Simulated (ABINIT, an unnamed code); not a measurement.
# AlAs (F-43m): Raman and infrared activity, part 3 of 3

Wanted: vibrational spectra of AlAs (F-43m) from linear and non-linear response.

ABINIT 10.8.3; DFT LDA, scalar-relativistic, plane waves, PseudoDojo norm-conserving pseudopotentials.

So far. Step 5 (Linear response at Γ): The acoustic modes at Γ come out as far as 1.5 cm⁻¹ from zero, where they should vanish, a small numerical error; the Born charges miss their sum rule by 0.0013 e, which is good. Step 6 (Zone-centre analysis): The rule moves no optical mode by more than 0.1 cm⁻¹.

### Step 8. Cross-check with the unnamed code

The same cell, potentials and cutoff go through another code, on another k mesh. Its k mesh is centred on Γ.

This step: DFT LDA, scalar-relativistic, plane waves, PseudoDojo norm-conserving pseudopotentials (unnamed code).

The input, input.yaml:

```yaml
crystal:
  lattice:
    - [0.0, 2.8120940377, 2.8120940377]
    - [2.8120940377, 0.0, 2.8120940377]
    - [2.8120940377, 2.8120940377, 0.0]
  atoms:
    - { symbol: Al, position: [0.0, 0.0, 0.0] }
    - { symbol: As, position: [0.25, 0.25, 0.25] }
kpoints:
  mp_grid: { grid: [8, 8, 8] }
hamiltonian:
  xc: lda
  pseudopotentials: { kind: nc, accuracy: standard }
scf:
  occupations: { method: fixed }
output:
  eigenvalues: true
basis:
  ecutwfc: 925.187
phonons:
  method: dfpt
  dielectric: true
  rigid_motions: translations
  raman: true
```

Launch:

```sh
> dft run input.yaml --threads 8 --pin off --max-ram 16384MiB --backend cpu --events-out ev --progress --plain --runs-dir out
```

The program printed:

```text
Warning: basis.ecutwfc = 925.187 eV is below the records' recommended 1088.45545 eV, and the density's cutoff is lower with it unless basis.ecutrho_ratio is high enough to keep the records' density cutoff: compare with a run at a higher cutoff
Engine: dft, aarch64-unknown-linux-gnu
Pseudopotentials: kind: nc
Pseudopotential: Al, nc, valence charge 3, recommended cutoff 598.650497 eV (normal), Al.nc.paw (PseudoDojo's, or run here from an input of PseudoDojo's; its table is named by hamiltonian.pseudopotentials.accuracy)
Pseudopotential: As, nc, valence charge 15, recommended cutoff 1088.45545 eV (normal), As.nc.paw (PseudoDojo's, or run here from an input of PseudoDojo's; its table is named by hamiltonian.pseudopotentials.accuracy)
Functional definition: SPW92
  exchange = slater_x
  correlation = pw_c
Crystal: 2 atoms, lattice volume = 44.475 Å³
Basis set: ecut = 925.187 eV, 2741 PW (Γ), exchange–correlation on 80×80×80 points (8 copies of the dense FFT grid, shifted against one another)
Bands: 13, of which v1, the nominal top of the filled ones, is band 9 counted from 1 (8 counted from 0)
Symmetry: 24 space group operations
k-points: 95 of 512 (irreducible under 4 space group operations, time reversal used)
Non-local potential: Al, projectors of the file, l = 0: 2, l = 1: 2, l = 2: 2
Non-local potential: As, projectors of the file, l = 0: 2, l = 1: 2, l = 2: 2
Initial density: superposition of atomic densities (chi_scale 0.1, normalization cell, long waves kept (reshape's long-wave potential 0.00 eV rms))
Initial wavefunctions: pseudopotential atomic-orbital guess
Functional: x = slater, c = lda
SCF iter   1: F=—  HF=-2948.964443 eV  |F-HF|=—  |Δ(HF+E_count)|=         —  Δρ=3.92e-2  dr2=6.92e-1  ethr=3.10e-3  ⟨swp⟩=5.0  Hψ=6479  notcnv=0  defer=178
preconditioner: auto → none  [insulator: Δε(μ)=1.819 eV  Ē_g=10.205 eV  n_scr=14 (ndim 8)  ℏωp=15.7 eV  f_vac=0.000  ε∞_Penn≈3.4]
SCF iter   2: F=—  HF=-2948.774630 eV  |F-HF|=—  |Δ(HF+E_count)|=   1.90e-1  Δρ=1.65e-2  dr2=8.97e-2  ethr=3.10e-3  ⟨swp⟩=2.0  Hψ=2199  notcnv=0  defer=176
SCF iter   3: F=—  HF=-2948.754284 eV  |F-HF|=—  |Δ(HF+E_count)|=   2.03e-2  Δρ=3.99e-3  dr2=5.93e-3  ethr=4.98e-4  ⟨swp⟩=3.0  Hψ=2292  notcnv=0  defer=180
SCF iter   4: F=—  HF=-2948.752748 eV  |F-HF|=—  |Δ(HF+E_count)|=   1.54e-3  Δρ=1.02e-3  dr2=1.35e-4  ethr=3.30e-5  ⟨swp⟩=2.1  Hψ=1753  notcnv=0  defer=183
SCF iter   5: F=—  HF=-2948.752723 eV  |F-HF|=—  |Δ(HF+E_count)|=   2.46e-5  Δρ=4.75e-5  dr2=4.59e-7  ethr=7.48e-7  ⟨swp⟩=2.8  Hψ=2174  notcnv=0  defer=180
SCF iter   6: F=—  HF=-2948.752725 eV  |F-HF|=—  |Δ(HF+E_count)|=   1.78e-6  Δρ=8.30e-6  dr2=8.72e-9  ethr=2.55e-9  ⟨swp⟩=2.7  Hψ=2175  notcnv=0  defer=180
SCF iter   7: F=-2948.752725 eV  HF=-2948.752725 eV  |F-HF|=2.55e-11  |Δ(HF+E_count)|=   1.25e-9  Δρ=5.23e-7  dr2=5.39e-11  ethr=1.00e-12  ⟨swp⟩=9.8  Hψ=10122  notcnv=0
SCF 1 converged in 7 iterations: F = -2948.752725 eV  dr2 = 5.39e-11
DFPT response loops at Γ: preconditioner auto → none (the input reference at scf.mixing.eps_inf says where Resta's filter doesn't serve); β = 0.50; Broyden in place of MSR1
── the response to a field inside a basis, on 8×8×8 k-points: an SCF that follows is theirs, and a resumed run solves both again ──
Bands: 10, of which v1, the nominal top of the filled ones, is band 9 counted from 1 (8 counted from 0)
k-points: 60
Initial density: handed on by an earlier stage of this run
Initial wavefunctions: pseudopotential atomic-orbital guess (no wavefunctions were taken with the density)
Eigensolver: Dense (60 Hₖ)
SCF iter   1: F=—  HF=-2948.874452 eV  |F-HF|=—  |Δ(HF+E_count)|=         —  Δρ=5.10e-3  dr2=1.58e-3  ethr=1.00e-1
preconditioner: auto → none  [insulator: Δε(μ)=1.555 eV  Ē_g=7.729 eV  n_scr=14 (ndim 8)  ℏωp=15.7 eV  f_vac=0.002  ε∞_Penn≈5.2]
SCF iter   2: F=—  HF=-2948.873640 eV  |F-HF|=—  |Δ(HF+E_count)|=   8.13e-4  Δρ=2.10e-3  dr2=1.91e-4  ethr=8.80e-6
SCF iter   3: F=—  HF=-2948.873542 eV  |F-HF|=—  |Δ(HF+E_count)|=   9.77e-5  Δρ=3.69e-4  dr2=7.14e-6  ethr=1.06e-6
SCF iter   4: F=—  HF=-2948.873540 eV  |F-HF|=—  |Δ(HF+E_count)|=   1.98e-6  Δρ=1.05e-4  dr2=5.03e-7  ethr=3.96e-8
SCF iter   5: F=—  HF=-2948.873540 eV  |F-HF|=—  |Δ(HF+E_count)|=   1.45e-7  Δρ=7.33e-6  dr2=2.48e-9  ethr=2.80e-9
SCF iter   6: F=-2948.873540 eV  HF=-2948.873540 eV  |F-HF|=4.09e-12  |Δ(HF+E_count)|=  7.09e-11  Δρ=7.25e-7  dr2=4.57e-11  ethr=1.38e-11
SCF 1 converged in 6 iterations: F = -2948.873540 eV  dr2 = 4.57e-11
DFPT response loops at Γ: mixed as the last ones told, above
DFPT response loops at Γ: mixed as the last ones told, above
WARN: field response: ε∞ stands inside a basis, on 8×8×8 points; the force constants stand on the 8×8×8 k-mesh, whose period is 11.26 times the interband length at k = (0.0000, 0.0000, 0.0000), direct gap 1.990 eV, under 14: take them and everything formed from them as unconverged, and compare with a denser kpoints.mp_grid
SCF converged after 7 iterations
Free energy (F): -2948.752725 eV
Harris-Foulkes:  -2948.752725 eV  (|F-HF|=2.55e-11)
Internal energy: -2948.752725 eV  (E = F + TS)
E sigma→0 (E₀):  -2948.752725 eV
Fermi energy:    6.464448 eV
--- Per-component energies (eV) ---
  E_band       = -267.642553
  E_kinetic    = 2090.299134
  E_local      = -2550.895719  (includes V_loc(G=0)·N_el)
  E_nonlocal   = -1369.110375
  E_hartree    = 1013.391564
  E_xc         = -666.620922
  E_vxc        = -464.718410  (∫ρ·V_xc dr)
  E_ewald      = -1465.816408
  E_smearing   = -0.000000  (= −TS)
  E_closure    = -0.000000  (closes the sum)
  Σ components = -2948.752725   (vs F -2948.752725, Δ=0.00e0)
--- Band table (eV; the first three rows and the last of 95) ---
  k-point 0: bands = [... 5 lower, -5.5622, 6.4644, 6.4644, 6.4644, 8.4544, 10.7677, 10.7677, 10.7677]
  k-point 1: bands = [... 5 lower, -5.4067, 5.0019, 6.3006, 6.3006, 9.2222, 11.0522, 11.0522, 11.1575]
  k-point 2: bands = [... 5 lower, -4.9748, 3.0119, 5.9782, 5.9782, 9.0362, 11.3912, 11.3912, 12.9004]
  k-point 94: bands = [... 5 lower, -3.5234, 1.3177, 3.1984, 3.5659, 10.7391, 12.1375, 12.1617, 12.4892]
--- Phonons (Γ-DFPT): 2 representative perturbations + reference, on 95 of 512 k-points (Σ response iterations 6) ---
  k mesh reduced under 4 symmetry operations, with k and −k counted as one. Each operation leaves every solved perturbation unchanged. A smaller set is not considered because the run solves the response to a homogeneous field
  ASR residual: 8.834e-4 → 0.000e0 eV/Å²; symmetrization residual: 2.417e-5 eV/Å²
  ASR residual per site (eV/Å²): 1.09e-4 8.83e-4
  Γ frequencies (cm⁻¹): 0.00 0.00 0.00 358.93 358.93 358.93
  ε∞ (high-frequency dielectric tensor):
        9.391995     0.000000    -0.000000
        0.000000     9.391995     0.000000
       -0.000000     0.000000     9.391995
  ε⁰ (static dielectric tensor: ions relaxed, cell fixed):
       11.359332    -0.000000     0.000000
       -0.000000    11.359332     0.000000
        0.000000     0.000000    11.359332
  ε⁰ − ε∞ (ionic part):
        1.967337    -0.000000     0.000000
       -0.000000     1.967337     0.000000
        0.000000     0.000000     1.967337
  softest optical mode at Γ: 358.93 cm⁻¹; the repairs (sum rule, projections) moved no ω² at Γ by more than (2.16 cm⁻¹)²
  Born effective charges Z* (e; rows j = field, columns β = displacement):
    site 0:
         2.13175   -0.00000    0.00000
        -0.00000    2.13175    0.00000
         0.00000    0.00000    2.13175
    site 1:
        -2.13175    0.00000   -0.00000
         0.00000   -2.13175   -0.00000
        -0.00000   -0.00000   -2.13175
  Z* charge neutrality: 6.502e-4 e pre-enforcement
  solved inside a basis spanned on kpoints, on 8×8×8 k-points transformed towards the longest dipole: ε∞ is read to err by 3.3e-2, Z* by 1.6e-2 e (field_mesh: kpoints solves on kpoints); Z* is corrected for what the basis lacks
  Raman tensors (in the event stream and the table raman_tensors.tsv): an entry may err by 3.4e-2 Å², one of the second-order susceptibility by 3.0e-1 pm/V (basis, points and sum rule); their sum over the sites missed zero by 2.320e-4 Å² ahead of its enforcement
  optical modes at Γ without the LO–TO term, one row a degenerate level:
      ω (cm⁻¹)  modes    IR ((D/Å)²/amu)  static Raman (Å⁴/amu)  depolarisation
        358.93      3            15.8552               211.1447           0.750
  optical modes at Γ + LO–TO along q̂ = [1.0000, 0.0000, 0.0000]:
      ω (cm⁻¹)  modes    IR ((D/Å)²/amu)  static Raman (Å⁴/amu)  depolarisation
        358.93      2            10.5701               140.7631           0.750
        394.73      1             5.2851               174.7384           0.750
  optical modes at Γ + LO–TO along q̂ = [0.0000, 1.0000, 0.0000]:
      ω (cm⁻¹)  modes    IR ((D/Å)²/amu)  static Raman (Å⁴/amu)  depolarisation
        358.93      2            10.5701               140.7631           0.750
        394.73      1             5.2851               174.7384           0.750
  optical modes at Γ + LO–TO along q̂ = [0.0000, 0.0000, 1.0000]:
      ω (cm⁻¹)  modes    IR ((D/Å)²/amu)  static Raman (Å⁴/amu)  depolarisation
        358.93      2            10.5701               140.7631           0.750
        394.73      1             5.2851               174.7384           0.750
```

Wall time 69 s (8 threads of Arm Neoverse N1, shared host); peak memory 1.4 GiB.

Read from the output:

- gap on the k-mesh: 1.324 eV
- sum-rule residual before enforcement: 8.83e-4 eV/Å²
- miss of the charge sum rule: 6.50e-4 e
- estimated error of the dielectric tensor: 0.03309
- estimated error of the Born charges: 0.01625 e
- mean high-frequency dielectric constant: 9.392

Transverse modes. Lines of the infrared spectrum (strongest = 100):

| position (cm⁻¹) | label | IR intensity ((D/Å)²/amu), degenerate modes summed, relative |
| --- | --- | --- |
| 359 | T2 | 100 |

Activity x (w_L - w)^4 (n + 1)/w, 532 nm, 300 K. Lines of the Raman spectrum (strongest = 100):

```
position (cm⁻¹)  label  Stokes intensity, strongest 100
            359     T2                              100
```

The log warns that the force constants on this k mesh are to be taken as unconverged.

### Step 9. The two compared: ABINIT PseudoDojo and the unnamed code, PseudoDojo

Worked out from the results:

```
root-mean-square difference : 0.05 cm⁻¹
largest difference          : 0.05 cm⁻¹
```

Frequencies side by side, by row:

```csv
q (reciprocal lattice),mode,ABINIT PseudoDojo (cm⁻¹),"unnamed code, PseudoDojo (cm⁻¹)"
0 0 0,1,0,0
0 0 0,2,0,0
0 0 0,3,0,0
0 0 0,4,358.9,358.9
0 0 0,5,358.9,358.9
0 0 0,6,358.9,358.9
```

The two runs side by side. Further quantities:

```
                                                                               quantity  ABINIT PseudoDojo  unnamed, PseudoDojo
                                                                                mean ε∞               9.39               9.392
largest Born charge in size (e; the first before, the second after the charge sum rule)              2.132               2.132
                                                       summed IR intensity ((D/Å)²/amu)              15.85               15.86
                                                         summed Raman activity (Å⁴/amu)              202.7               211.1
```

At the zone centre the largest difference (acoustic modes at Γ apart) is 0.01 % of the highest mode; the summed Raman activity differs by 4.0 %.

### Step 10. What came out

| Item | Value |
| --- | --- |
| space group after relaxation | F-43m |
| volume per atom | 22.2 Å³ |
| highest optical zone-centre mode (no LO-TO term) | 358.9 cm⁻¹ |
| highest mode moved by the LO-TO term | 394.7 cm⁻¹ |
| mean high-frequency dielectric constant | 9.39 |
| largest Born charge in size (third of the trace) | 2.13 e |
| mean static dielectric constant | 11.4 |
| imaginary optical modes at the zone centre (no q mesh in this session) | none |
| largest difference from the unnamed code, PseudoDojo | 0.05 cm⁻¹ |

**Reading.** The largest Raman activity of AlAs (F-43m) lies at 359 cm⁻¹ and the strongest infrared line at 359 cm⁻¹ (transverse modes). At the LDA level the optical modes of AlAs (F-43m) at the zone centre (no LO-TO term) lie at 359 cm⁻¹. The base run prints -11 GPa, mostly the error of a finite basis; the relaxation, with a smoothed cutoff, had brought the cell to rest. An error of this size shows a cutoff that is short for these files. Along the directions run, the highest mode that the macroscopic field moves lies at 395 cm⁻¹. Lattice motion raises the mean dielectric constant from 9.390 to 11.36. The Raman intensities rest on static tensors of the transverse modes; green light lies near or above this gap, where resonance changes them. The Born charge of As is -2.131 e against a formal charge of -3: moving the atom carries less polarisation than a rigid ion would, as is usual in tetrahedral, largely covalent crystals. The Lyddane-Sachs-Teller relation holds: (ωLO/ωTO)² is 1.21 and ε₀/ε∞ is 1.21. ABINIT PseudoDojo and the unnamed code, PseudoDojo agree to 0.05 cm⁻¹ (0.01 % of the highest mode compared) on all solved modes but the acoustic ones at Γ, without the LO-TO term. These are harmonic frequencies at zero temperature: anharmonic shifts and linewidths and thermal expansion are left out. The unnamed code warns that the cutoff lies 15 % under the one recommended for these files; agreement at one cutoff is not convergence. The unnamed code's log warns that force constants on this k mesh are to be taken as unconverged.

[Host names and launcher messages were left out of these logs when they were recorded.]

[Logs are printed without paths, hosts, clocks, repeated set-up lines and the standing remarks that a program may print on its own settings, such as how far it seeks lower states.]

[Hosts, paths, dates, database ids (printed as entryN), source tags and the programs' standing remarks are cut or masked in the printed files.]
